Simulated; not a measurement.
# Ga2TeS (model structure): what the settings do to the optical spectrum

Settings are changed, step by step, from a base run on Ga2TeS (model structure). The structure is a model built here, which may or may not match a known phase.

Method: DFT, PBE, plane-wave PAW, default files, scalar-relativistic, independent-particle optical response without local fields.

## Step 1: Set-up

The cell holds 4 atoms: 1 Te, 2 Ga and 1 S. Its edges and angles: a = 3.856 Å, b = 3.856 Å, c = 33.552 Å, α = 90.0°, β = 90.0°, γ = 120.0°. All Se replaced by Te in a single layer of Ga2SeS. Vacuum lies along c. The height across the vacuum is the one that the program set for its solve, not the one typed.

## Step 2: Relaxation

The structure was built or cut out here, so it is relaxed before any spectrum is computed.

This step: DFT, PBE, plane-wave PAW, default files, scalar-relativistic, relaxation.

Input file input.yaml:

```yaml
crystal:
  lattice:
    - [3.85593787, 0.0, 0.0]
    - [-1.92796893, 3.33934015, 0.0]
    - [0.0, 0.0, 20.71316188]
  atoms:
    - { symbol: Te, position: [0.0, 0.0, 0.38229798] }
    - { symbol: Ga, position: [0.66666667, 0.33333333, 0.56615765] }
    - { symbol: Ga, position: [0.66666667, 0.33333333, 0.4426425] }
    - { symbol: S, position: [0.0, 0.0, 0.61770202] }
  periodic: [true, true, false]
kpoints:
  mp_grid: { grid: [8, 8, 1] }
scf:
  occupations: { method: fermi_dirac, width: 0.05 }
hamiltonian:
  xc: pbe
  pseudopotentials: { kind: paw }
output:
  forces: true
  stress: true
relax:
  f_tol: 0.02
  max_steps: 50
  cell: {}
```

Started as:

```console
dft run input.yaml --threads 4 --pin off --max-ram 8192MiB --backend cpu --events-out ev --progress --plain --runs-dir out
```

Numbers of over 12 decimals in the logs are rounded to 6 here.

What it wrote:

```text
[...]
cell:  # Å, volume = 441.4492 Å³
    - [3.897771, -2.9180697961451915e-9, 0]
    - [-1.948885, 3.375569, 0]
    - [0, 0, 33.551924]
  atoms:
    - { symbol: Te, position: [-9.059752238378613e-18, -1.8503717008320295e-17, 0.235414] }
    - { symbol: Ga, position: [0.666667, 0.333333, 0.349939] }
    - { symbol: Ga, position: [0.666667, 0.333333, 0.276340] }
    - { symbol: S, position: [-8.31714608139407e-18, -1.8503717008962262e-17, 0.378433] }
[key lines of the parts left out:]
SCF converged after 9 iterations
Free energy (F): -15449.815815 eV
Fermi energy:    -4.734459 eV
P = ½ c Tr σ = -0.0150 N/m
```

It took 5.4 s on 4 threads of AMD EPYC 9R45, shared host; peak memory 0.8 GiB; 20 s of CPU time.

With the open boundary the program solves in a cell lengthened to 33.6 Å along the normal; volumes below are of that cell.

The steps of the relaxation:

```
step  energy less that of the first step (eV)  largest force component (eV/Å)  volume (Å³)
   1                                   0.0000                          1.6244       432.02
   2                                  -0.0898                          0.8987       439.87
   3                                  -0.1378                          0.0747       442.57
   4                                  -0.1384                          0.0059       441.45
  5*                                  -0.1388                          0.0059       441.45
```

Relaxation steps marked * repeat the geometry before them on a plane-wave basis chosen anew for their cell, so energy and pressure can jump there.

The run keeps the 6 symmetry operations that it works with, so distortions that break them were not tested.

```
cell as run  before  after  change
      a (Å)   3.856  3.898  +1.1 %
      b (Å)   3.856  3.898  +1.1 %
```

The atoms that moved most (Å, along periodic axes as changes of fractional coordinates times the final cell, across vacuum about the mean position):

```
atom     dx     dy      dz  length
 Ga3  0.000  0.000   0.103   0.103
  S4  0.000  0.000  -0.097   0.097
 Te1  0.000  0.000  -0.020   0.020
 Ga2  0.000  0.000   0.014   0.014
```

Final coordinates:

```xyz
4
Lattice="3.8978 0.0000 0.0000 -1.9489 3.3756 0.0000 0.0000 0.0000 33.5519" Properties=species:S:1:pos:R:3
Te    0.0000    0.0000    7.8986
Ga    1.9489    1.1252   11.7411
Ga    1.9489    1.1252    9.2717
S     0.0000    0.0000   12.6972
```

The relaxation ends with a largest force component of 0.0059 eV/Å.

## Step 3: Spectrum

With the density converged, the vertical transitions are summed over the zone.

This step: DFT, PBE, plane-wave PAW, default files, scalar-relativistic, independent-particle optical response without local fields.

Input file input.yaml:

```yaml
crystal:
  lattice:
    - [3.8977709551, -2.9e-09, 0.0]
    - [-1.948885475, 3.3755686667, 0.0]
    - [0.0, 0.0, 33.5519239755]
  atoms:
    - { symbol: Te, position: [0.0, 0.0, 0.2354137336] }
    - { symbol: Ga, position: [0.6666666667, 0.3333333333, 0.3499386718] }
    - { symbol: Ga, position: [0.6666666667, 0.3333333333, 0.2763398136] }
    - { symbol: S, position: [0.0, 0.0, 0.3784334656] }
  periodic: [true, true, false]
kpoints:
  mp_grid: { grid: [8, 8, 1] }
scf:
  occupations: { method: fixed }
hamiltonian:
  xc: pbe
  pseudopotentials: { kind: paw }
output:
  optics:
    e_range: [0, 12]
    de: 0.05
    sigma: 0.1
    nscf_kmesh: { grid: [15, 15, 1] }
    bands: { spectra_wanted_up_to: 12 }
```

What it wrote:

```text
[...]
Crystal: 4 atoms, lattice volume = 441.449 Å³
Basis set: ecut = 420 eV, 8729 PW (Γ)
Bands: 29, of which v1, the nominal top of the filled ones, is band 24 counted from 1 (23 counted from 0)
[...]
k-points: 10 of 64 (time reversal used)
[...]
SCF 1 converged in 14 iterations: F = -15449.815830 eV  dr2 = 3.21e-12
[...]
SCF converged after 14 iterations
Free energy (F): -15449.815830 eV
[...]
Fermi energy:    -5.209234 eV
[...]
(head of the table of spectra)
# eps_inf(xx yy zz) = 3.116008 3.116008 2.738821
# eps_inf_bands = all
# eps_inf_summed_bands(xx yy zz) = 3.095738 3.095738 2.718422
# eps_inf_completed(xx yy zz) = 3.116008 3.116008 2.738821
# k_sum = mesh_cells
# eps2_relative_error = 0.0004
# eps_inf_relative_error = 0.0039
# f_sum_n_eff(xx yy zz) = 19.771195 19.771195 19.723531 of n_electrons = 48.000000
# f_sum_n_eff_momentum_only(xx yy zz) = 18.563927 18.563927 18.445081
# n_bands = 79
# n_bands_set_by = photon_energy
# valid_up_to_ev = 18.292600
# evaluated_top_ev = 55.900000
# all_electron_strengths = true
# band_completion = completed
# lanczos_steps = 7
# wanted_up_to_ev = 12.000000
# change_inside_cells = 0.0001 (estimated)
```

Wall time 29 s (4 threads); peak memory 1.6 GiB.

This step gave:

| Property | Result |
| --- | --- |
| static polarisability along x | 5.650 Å |
| onset (0.5 % absorbance, or the direct gap if higher) | 2.385 eV |
| strongest absorbance peak | 3.427 eV |
| peak absorbance | 27.41 % |
| least direct gap on the mesh | 0.9150 eV |
| bands summed | 79 |
| spectra valid up to | 18.29 eV |
| program's estimate of the k-sum error in Im epsilon | 0.04 % |
| electrons in the f-sum | 19.77 |

The absorbance of the free sheet, E ∥ x or y has structure finer than the step of the table below, so its rows give means over 0.25 eV, whole bins alone (the curve runs from 0 to 12 eV). Peaks (eV: height): 3.450: 27.3, 4.400: 25.1, 5.650: 21.0.

Table of absorbance of the free sheet, E ∥ x or y by photon energy; means over each step:

```
photon energy (eV)  absorbance of the free sheet, E ∥ x or y (%)
              0.50                                             0
              0.75                                        0.0302
              1.00                                         0.346
              1.25                                         0.279
              1.50                                         0.209
              1.75                                         0.394
              2.00                                         0.472
              2.25                                         0.443
              2.50                                          1.27
              2.75                                          4.25
              3.00                                          7.91
              3.25                                          18.5
              3.50                                          24.9
              3.75                                          18.7
              4.00                                          18.0
              4.25                                          21.5
              4.50                                          23.5
              4.75                                          19.3
              5.00                                          19.3
              5.25                                          17.6
              5.50                                          18.1
              5.75                                          19.3
              6.00                                          15.2
              6.25                                          13.6
              6.50                                          13.9
              6.75                                          13.3
              7.00                                          12.1
              7.25                                          12.0
              7.50                                          9.88
              7.75                                          8.33
              8.00                                          8.66
              8.25                                          8.14
              8.50                                          6.98
              8.75                                          6.87
              9.00                                          7.89
              9.25                                          7.45
              9.50                                          6.74
              9.75                                          5.52
             10.00                                          4.93
             10.25                                          4.32
             10.50                                          4.75
             10.75                                          4.28
             11.00                                          4.21
             11.25                                          3.94
             11.50                                          3.27
             11.75                                          3.07
```

## Step 4: Sum at the mesh points, 14×14×1

How good is the plain sum over mesh points?

Changes to input.yaml since step 3:

```diff
@@ -23,3 +23,4 @@
     sigma: 0.1
-    nscf_kmesh: { grid: [15, 15, 1] }
+    nscf_kmesh: { grid: [14, 14, 1] }
+    kdotp_interpolation: "off"
     bands: { spectra_wanted_up_to: 12 }
```

What it wrote:

```text
[...]
Crystal: 4 atoms, lattice volume = 441.449 Å³
Basis set: ecut = 420 eV, 8729 PW (Γ)
Bands: 29, of which v1, the nominal top of the filled ones, is band 24 counted from 1 (23 counted from 0)
[...]
k-points: 10 of 64 (time reversal used)
[...]
SCF 1 converged in 14 iterations: F = -15449.815830 eV  dr2 = 3.21e-12
[...]
SCF converged after 14 iterations
Free energy (F): -15449.815830 eV
[...]
Fermi energy:    -5.209234 eV
[...]
(head of the table of spectra)
# eps_inf(xx yy zz) = 3.133316 3.133316 2.738688
# eps_inf_bands = all
# eps_inf_summed_bands(xx yy zz) = 3.113064 3.113064 2.718287
# eps_inf_completed(xx yy zz) = 3.133316 3.133316 2.738688
# k_sum = mesh_points (output.optics.kdotp_interpolation: off)
# eps_inf_relative_error = 0.0089
# f_sum_n_eff(xx yy zz) = 19.782095 19.782095 19.722644 of n_electrons = 48.000000
# f_sum_n_eff_momentum_only(xx yy zz) = 18.571260 18.571260 18.442339
# n_bands = 79
# n_bands_set_by = photon_energy
# valid_up_to_ev = 18.326389
# evaluated_top_ev = 55.600000
# all_electron_strengths = true
# band_completion = completed
# lanczos_steps = 7
# wanted_up_to_ev = 12.000000
```

It took 14 s on 4 threads; peak memory 1.3 GiB; 52 s of CPU time.

Read-outs, printed or worked out from the files:

```
static polarisability along x : 5.696 Å
spectra valid up to           : 18.33 eV
electrons in the f-sum        : 19.78
```

The sum runs over mesh points 0.13 Å⁻¹ apart with no interpolation, so peaks are partly noise of the mesh and static values carry its error.

The absorbance of the free sheet has structure finer than the step of the table below, so its rows give means over 0.5 eV, whole bins alone (the curve runs from 0 to 12 eV). Peaks (eV: height): base run 3.45: 27.3, 4.40: 25.1, 5.65: 21.0; sum at the mesh points, 14×14×1 3.30: 29.7, 3.95: 24.7, 4.40: 26.0, 4.70: 24.8, 5.30: 20.1, 6.95: 14.5, 7.30: 16.9.

The runs together. The absorbance of the free sheet by photon energy; means over each step:

```
photon energy (eV)  base run (%)  sum at the mesh points, 14×14×1 (%)
               0.5        2.9e-4                              0.00213
               1.0         0.267                                0.275
               1.5         0.248                                0.207
               2.0         0.460                                0.609
               2.5          1.51                                 1.60
               3.0          8.76                                 8.58
               3.5          23.1                                 21.0
               4.0          18.5                                 20.3
               4.5          22.5                                 22.8
               5.0          18.9                                 17.7
               5.5          18.4                                 18.8
               6.0          15.7                                 16.8
               6.5          13.6                                 12.1
               7.0          12.3                                 12.5
               7.5          9.98                                 10.4
               8.0          8.59                                 8.25
               8.5          7.10                                 7.01
               9.0          7.71                                 7.75
               9.5          6.47                                 6.78
              10.0          4.93                                 4.60
              10.5          4.49                                 4.67
              11.0          4.20                                 4.19
              11.5          3.36                                 3.40
```

The static polarisability goes from 5.65 to 5.70 Å and the least direct gap stays at 0.915 eV, in 47 % of the base run's time.

## Step 5: Functional LDA

The cell stays as it is, so only the potential changes with the functional.

This step: DFT, LDA, plane-wave PAW, default files, scalar-relativistic, independent-particle optical response without local fields.

Changes to input.yaml since step 4:

```diff
@@ -16,3 +16,3 @@
 hamiltonian:
-  xc: pbe
+  xc: lda
   pseudopotentials: { kind: paw }
@@ -23,4 +23,3 @@
     sigma: 0.1
-    nscf_kmesh: { grid: [14, 14, 1] }
-    kdotp_interpolation: "off"
+    nscf_kmesh: { grid: [15, 15, 1] }
     bands: { spectra_wanted_up_to: 12 }
```

What it wrote:

```text
[...]
Crystal: 4 atoms, lattice volume = 441.449 Å³
Basis set: ecut = 420 eV, 8729 PW (Γ)
Bands: 29, of which v1, the nominal top of the filled ones, is band 24 counted from 1 (23 counted from 0)
[...]
k-points: 10 of 64 (time reversal used)
[...]
SCF 1 converged in 13 iterations: F = -15112.068467 eV  dr2 = 1.77e-12
[...]
SCF converged after 13 iterations
Free energy (F): -15112.068467 eV
[...]
Fermi energy:    -5.433575 eV
[...]
(head of the table of spectra)
# eps_inf(xx yy zz) = 3.267774 3.267774 2.823062
# eps_inf_bands = all
# eps_inf_summed_bands(xx yy zz) = 3.247262 3.247262 2.802447
# eps_inf_completed(xx yy zz) = 3.267774 3.267774 2.823062
# k_sum = mesh_cells
# eps2_relative_error = 0.0005
# eps_inf_relative_error = 0.0039
# f_sum_n_eff(xx yy zz) = 19.736234 19.736234 19.692890 of n_electrons = 48.000000
# f_sum_n_eff_momentum_only(xx yy zz) = 18.610623 18.610623 18.497739
# n_bands = 78
# n_bands_set_by = photon_energy
# valid_up_to_ev = 18.250039
# evaluated_top_ev = 55.800000
# all_electron_strengths = true
# band_completion = completed
# lanczos_steps = 7
# wanted_up_to_ev = 12.000000
# change_inside_cells = 0.0001 (estimated)
```

Wall time 28 s (4 threads); peak memory 1.5 GiB; 1.8 min of CPU time.

Read-outs, printed or worked out from the files:

* static polarisability along x: 6.055 Å
* onset (0.5 % absorbance, or the direct gap if higher): 1.638 eV
* strongest absorbance peak: 3.324 eV
* peak absorbance: 27.73 %
* least direct gap on the mesh: 0.7689 eV
* bands summed: 78
* spectra valid up to: 18.25 eV
* program's estimate of the k-sum error in Im epsilon: 0.05 %
* electrons in the f-sum: 19.74

The absorbance of the free sheet has structure finer than the step of the table below, so its rows give means over 0.25 eV, whole bins alone (the curve runs from 0 to 12 eV). Peaks (eV: height): base run 3.450: 27.3, 4.400: 25.1, 5.650: 21.0; functional LDA 3.300: 27.6, 4.250: 25.4, 5.550: 21.3.

The runs together. Table of absorbance of the free sheet by photon energy; means over each step:

```
photon energy (eV)  base run (%)  functional LDA (%)
              0.50             0             0.00208
              0.75        0.0302               0.244
              1.00         0.346               0.385
              1.25         0.279               0.233
              1.50         0.209               0.317
              1.75         0.394               0.535
              2.00         0.472               0.494
              2.25         0.443               0.640
              2.50          1.27                2.39
              2.75          4.25                6.34
              3.00          7.91                10.3
              3.25          18.5                24.2
              3.50          24.9                21.8
              3.75          18.7                17.6
              4.00          18.0                20.1
              4.25          21.5                24.3
              4.50          23.5                20.4
              4.75          19.3                18.8
              5.00          19.3                18.5
              5.25          17.6                16.6
              5.50          18.1                19.4
              5.75          19.3                17.8
              6.00          15.2                14.7
              6.25          13.6                13.8
              6.50          13.9                14.0
              6.75          13.3                13.0
              7.00          12.1                11.7
              7.25          12.0                11.1
              7.50          9.88                8.30
              7.75          8.33                8.79
              8.00          8.66                8.26
              8.25          8.14                7.62
              8.50          6.98                6.85
              8.75          6.87                6.55
              9.00          7.89                7.79
              9.25          7.45                6.94
              9.50          6.74                6.44
              9.75          5.52                5.37
             10.00          4.93                4.76
             10.25          4.32                4.23
             10.50          4.75                4.72
             10.75          4.28                4.18
             11.00          4.21                4.09
             11.25          3.94                3.80
             11.50          3.27                3.17
             11.75          3.07                2.99
```

The static polarisability goes from 5.65 to 6.05 Å, the least direct gap goes from 0.915 to 0.769 eV, the onset goes from 2.39 to 1.64 eV and the strongest peak goes from 3.43 to 3.32 eV, at about the same cost.

(Continued in part 2 of 2.)

[Logs are printed without paths, hosts, clocks, repeated set-up lines and the standing remarks that a program may print on its own settings, such as how far it seeks lower states.]

[Hosts, paths, dates, database ids (printed as entryN), source tags and the programs' standing remarks are cut or masked in the printed files.]
